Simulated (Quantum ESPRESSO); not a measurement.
Entries from a set of simulations; values are calculated unless marked as measured.

```xyz
2
Lattice="-2.566 0.000 2.566 0.000 2.566 2.566 -2.566 2.566 0.000" Properties=species:S:1:pos:R:3 pbc="T T T" subject="MgS (Niningerite): from the cell to the phonon bands" method="DFT LDA, scalar-relativistic, plane waves, PseudoDojo norm-conserving pseudopotentials" program="Quantum ESPRESSO 7.5" settings_of_one_run="cutoff 84 Ry, 8×8×8 k-mesh, fixed occupations, response threshold 1.00e-18, field response on, 4×4×4 q-mesh" notes="These are harmonic frequencies at zero temperature: anharmonic shifts and linewidths and thermal expansion are left out." space_group_after_relaxation="Fm-3m" volume_per_atom="16.9 Å³" gap_on_the_k_mesh="2.65 eV" highest_optical_zone_centre_mode_no_lo_to_term="251.4 cm⁻¹" highest_mode_moved_by_the_lo_to_term="403.2 cm⁻¹" mean_high_frequency_dielectric_constant="5.65" largest_born_charge_in_size_third_of_the_trace="2.31 e" mean_static_dielectric_constant="14.5" q_mesh="4×4×4" lowest_mode_on_the_q_mesh_acoustic_ones_at_the_zone_centre_apart="108.3 cm⁻¹" zero_point_energy_per_atom="42.8 meV" heat_capacity_at_300_k="22.4 J/(mol atoms K)" vibrational_entropy_at_300_k="25.0 J/(mol atoms K)" imaginary_modes_on_the_q_mesh="none"
Mg    0.000    0.000    0.000
S    -2.566    2.566    2.566
```

Wall times in the study that this comes from, which may hold more runs than are used here (LDA, MgS, 2 atoms), on shared hosts:

| program | run | k-mesh | cutoff | q-mesh | hardware | runs | wall time |
| --- | --- | --- | --- | --- | --- | --- | --- |
| Quantum ESPRESSO's pw.x | SCF | 6×6×6 | 84 Ry | – | 4 MPI ranks of Intel Xeon Platinum 8559C (Emerald Rapids) | 1 | 2.9 s |
| Quantum ESPRESSO's pw.x | cell relaxation | 8×8×8 | 101 Ry | – | 4 MPI ranks of Intel Xeon Platinum 8559C (Emerald Rapids) | 1 | 20 s |
| Quantum ESPRESSO's pw.x | SCF | 8×8×8 | 84 Ry | – | 4 MPI ranks of Intel Xeon Platinum 8559C (Emerald Rapids) | 1 | 5.4 s |
| Quantum ESPRESSO's ph.x | phonons by linear response | 8×8×8 | 84 Ry | 4×4×4 | 4 MPI ranks of Intel Xeon Platinum 8559C (Emerald Rapids) | 1 | 27 min |
| Quantum ESPRESSO's q2r.x | real-space force constants | 8×8×8 | 84 Ry | 4×4×4 | 1 thread of Intel Xeon Platinum 8559C (Emerald Rapids) | 1 | 0.74 s |
| Quantum ESPRESSO's matdyn.x | phonon dispersion | 8×8×8 | 84 Ry | 4×4×4 | 1 thread of Intel Xeon Platinum 8559C (Emerald Rapids) | 2 | 0.69 to 0.71 s each |
| Quantum ESPRESSO's matdyn.x | phonon density of states | 8×8×8 | 84 Ry | 4×4×4 | 1 thread of Intel Xeon Platinum 8559C (Emerald Rapids) | 1 | 4.2 s |
| Quantum ESPRESSO's dynmat.x | zone-centre modes, IR and Raman | 8×8×8 | 84 Ry | – | 1 thread of Intel Xeon Platinum 8559C (Emerald Rapids) | 2 | 0.67 to 0.68 s each |
| Quantum ESPRESSO's dynmat.x | zone-centre modes, IR and Raman (altered settings) | 8×8×8 | 84 Ry | – | 1 thread of Intel Xeon Platinum 8559C (Emerald Rapids) | 1 | 0.68 s |

Each time is that of one step. Some steps read the files of earlier runs, which need not all be listed here.

[Host names and launcher messages were left out of these logs when they were recorded.]

[Logs are printed without paths, hosts, clocks, repeated set-up lines and the standing remarks that a program may print on its own settings, such as how far it seeks lower states.]

[Hosts, paths, dates, database ids (printed as entryN), source tags and the programs' standing remarks are cut or masked in the printed files.]
